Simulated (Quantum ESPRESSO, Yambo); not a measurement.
# One-shot and iterated GW across 6 crystals

Aim: the change of gap from eigenvalue and quasiparticle self-consistency over a set of crystals.

Gaps and energies not marked as measured are computed: Yambo 5.3.0, plane waves, norm-conserving files.

The database entry behind the starting cell differs from later determinations by our own check (an axis about 0.6 % short against later determinations), so it need not match the best structure at ambient conditions.

### 1. Method

Loops that did not settle are left out of this table. Each loop was run until the gap settled to 0.01 to 0.02 eV. evGW0 updates the levels in G alone, evGW those in G and W, QSGW levels and orbitals. Where a scheme ran at other bands or cutoff, its change from its own G0W0 step is added to the G0W0 column.

One of the inputs, for SiC (P6_3mc):

```
HF_and_locXC
gw0
dyson
ppa
em1d
rim_cut
RandQpts= 1000000
RandGvec= 1 RL
EXXRLvcs= 74 Ry
VXCRLvcs= 296 Ry
Chimod= "HARTREE"
% BndsRnXp
 1 | 154 |
%
NGsBlkXp= 7 Ry
% LongDrXp
 1 | 1 | 1 |
%
% GbndRnge
 1 | 154 |
%
DysSolver= "n"
ExtendOut
PPAPntXp= 27.21138 eV
% QPkrange
 1 | 7 | 15 | 32 |
%
```

### 2. The crystals

| crystal | space group | atoms | Å³/atom | start | mesh | bands | screening cutoff (eV) |
| --- | --- | --- | --- | --- | --- | --- | --- |
| SiC (P6_3mc) | P6_3mc | 12 | 10.3 | PBE | 6×6×1 | 154 | 95.2 |
| GaP (F-43m) | F-43m | 2 | 20.2 | PBE | 4×4×4 | 141 | 210.9 |
| GaAs (F-43m) | F-43m | 2 | 22.6 | PBE | 4×4×4 | 124 | 197.3 |
| FeS2 (Marcasite) | Pnnm | 6 | 13.4 | PBE | 4×2×4 | 113 | 95.2 |
| NaF (Villiaumite) | Fm-3m | 2 | 12.3 | PBE | 4×4×4 | 110 | 210.9 |
| SnS (Pnma) | Pnma | 8 | 24.2 | PBE | 1×4×4 | 188 | 88.4 |

### 3. Gaps on the mesh

In eV.

| crystal | start | G0W0 | evGW0 | evGW | measured |
| --- | --- | --- | --- | --- | --- |
| SiC (P6_3mc) | 2.03 | 2.56 | 2.66 | 2.87 | 3.02 |
| GaP (F-43m) | 1.65 | 2.29 | 2.36 | 2.48 | 2.25 |
| GaAs (F-43m) | 0.52 | 1.18 | 1.24 | 1.32 | 1.42 |
| FeS2 (Marcasite) | 0.83 | 0.57 | 0.48 | 0.53 | - |
| NaF (Villiaumite) | 6.39 | 10.48 | 10.81 | 11.97 | - |
| SnS (Pnma) | 1.03 | 1.25 | 1.29 | 1.38 | - |

Measured values are medians of these reports of the fundamental gap: SiC (P6_3mc): 3.03 eV (arxiv:1806.04908), 3.02 eV (arxiv:2009.14696), 3 eV (pmc:5482891); GaP (F-43m): 2.25 ± 0.04 eV (arxiv:2002.02774); GaAs (F-43m): 1.418 ± 0.005 eV (arxiv:0805.2212), 1.412 ± 0.01 eV (arxiv:0805.2212), 1.42 eV (arxiv:cond-mat/0404304).

### 4. Differences

| treatment | crystals | mean change from G0W0 (eV) | least | most | mean change (% of the gap) | mean error against experiment (eV) |
| --- | --- | --- | --- | --- | --- | --- |
| evGW0 | 6 | +0.09 | −0.09 | +0.33 | +1 | −0.14 |
| evGW | 6 | +0.37 | −0.04 | +1.49 | +8 | −0.004 |

### 5. What came out

| Item | Value |
| --- | --- |
| crystals | 6 |
| nearest to G0W0 | evGW0, +0.09 eV on average |
| farthest from G0W0 | evGW, +0.37 eV on average |

**Reading.** Against G0W0 the mean changes are +0.09 eV (evGW0) and +0.37 eV (evGW). Updating W usually weakens the screening, since the gap it sees is wider. Relative to its gap, NaF (Villiaumite) responds most to evGW: +1.49 eV on 10.48 eV. For evGW0 the change grows with the gap (correlation 0.93). For evGW the change grows with the gap (correlation 1.00). On the 3 crystals with measured gaps the mean absolute errors run: evGW 0.16, evGW0 0.21, G0W0 0.25, start 0.83 eV. These gaps are on coarse meshes, off the basis limit and without spin-orbit coupling, so the order is indicative only. Vertex terms are left out. For GaAs, GaP and SnS: the many-body steps are scalar-relativistic: spin-orbit coupling is not in them. For FeS2: with d states at the gap, one-shot GW leans hard on its start. For FeS2: the runs have no spin polarisation. For a closed low-spin shell that is the natural state; where a d or f shell is open it is a constraint, and the gap is then not the crystal's own.

Wall times in the study that this comes from, which may hold more runs than are used here (PBE), on shared hosts:

| program | run | formula | atoms | k-mesh | cutoff | bands | hardware | runs | wall time |
| --- | --- | --- | --- | --- | --- | --- | --- | --- | --- |
| Quantum ESPRESSO's pw.x | SCF | SnS | 8 | 2×6×6 | 84 Ry | – | 8 MPI ranks of Arm Neoverse V2 | 1 | 1.8 min |
| Quantum ESPRESSO's pw.x | bands at fixed density | SnS | 8 | – | 84 Ry | – | 8 MPI ranks of Arm Neoverse V2 | 1 | 64 s |
| Quantum ESPRESSO's pw.x | states at fixed density | SnS | 8 | 1×4×4 | 84 Ry | 188 | 8 MPI ranks of Arm Neoverse V2 | 1 | 49 s |
| Quantum ESPRESSO's pw.x | SCF | various | 2 to 12 | 6×6×2 to 8×8×8 | 74 Ry to 104 Ry | – | 4 MPI ranks of Arm Neoverse V1 | 4 | 3.6 to 78 s each |
| Quantum ESPRESSO's pw.x | bands at fixed density | various | 2 to 12 | – | 74 Ry to 104 Ry | – | 4 MPI ranks of Arm Neoverse V1 | 4 | 2.1 to 42 s each |
| Quantum ESPRESSO's pw.x | states at fixed density | various | 2 to 12 | 4×2×4 to 4×4×4 | 74 Ry to 104 Ry | 110 to 154 | 4 MPI ranks of Arm Neoverse V1 | 4 | 3.6 to 38 s each |
| Quantum ESPRESSO's pw.x | SCF | GaAs | 2 | 6×6×6 | 104 Ry | – | 4 MPI ranks of Intel Xeon 6975P-C (Granite Rapids) | 1 | 6.6 s |
| Quantum ESPRESSO's pw.x | bands at fixed density | GaAs | 2 | – | 104 Ry | – | 4 MPI ranks of Intel Xeon 6975P-C (Granite Rapids) | 1 | 4.3 s |
| Quantum ESPRESSO's pw.x | states at fixed density | GaAs | 2 | 4×4×4 | 104 Ry | 124 | 4 MPI ranks of Intel Xeon 6975P-C (Granite Rapids) | 1 | 5.9 s |

Each time is that of one step. Some steps read the files of earlier runs, which need not all be listed here.

[Logs are printed without paths, hosts, clocks, repeated set-up lines and the standing remarks that a program may print on its own settings, such as how far it seeks lower states.]

[Left out beforehand: crystals with runaway screening, known faults of the files or negative or very small gaps, and measured values struck by readers.]

[Hosts, paths, dates, database ids (printed as entryN), source tags and the programs' standing remarks are cut or masked in the printed files.]

[This study's Quantum ESPRESSO runs used version 7.5.]
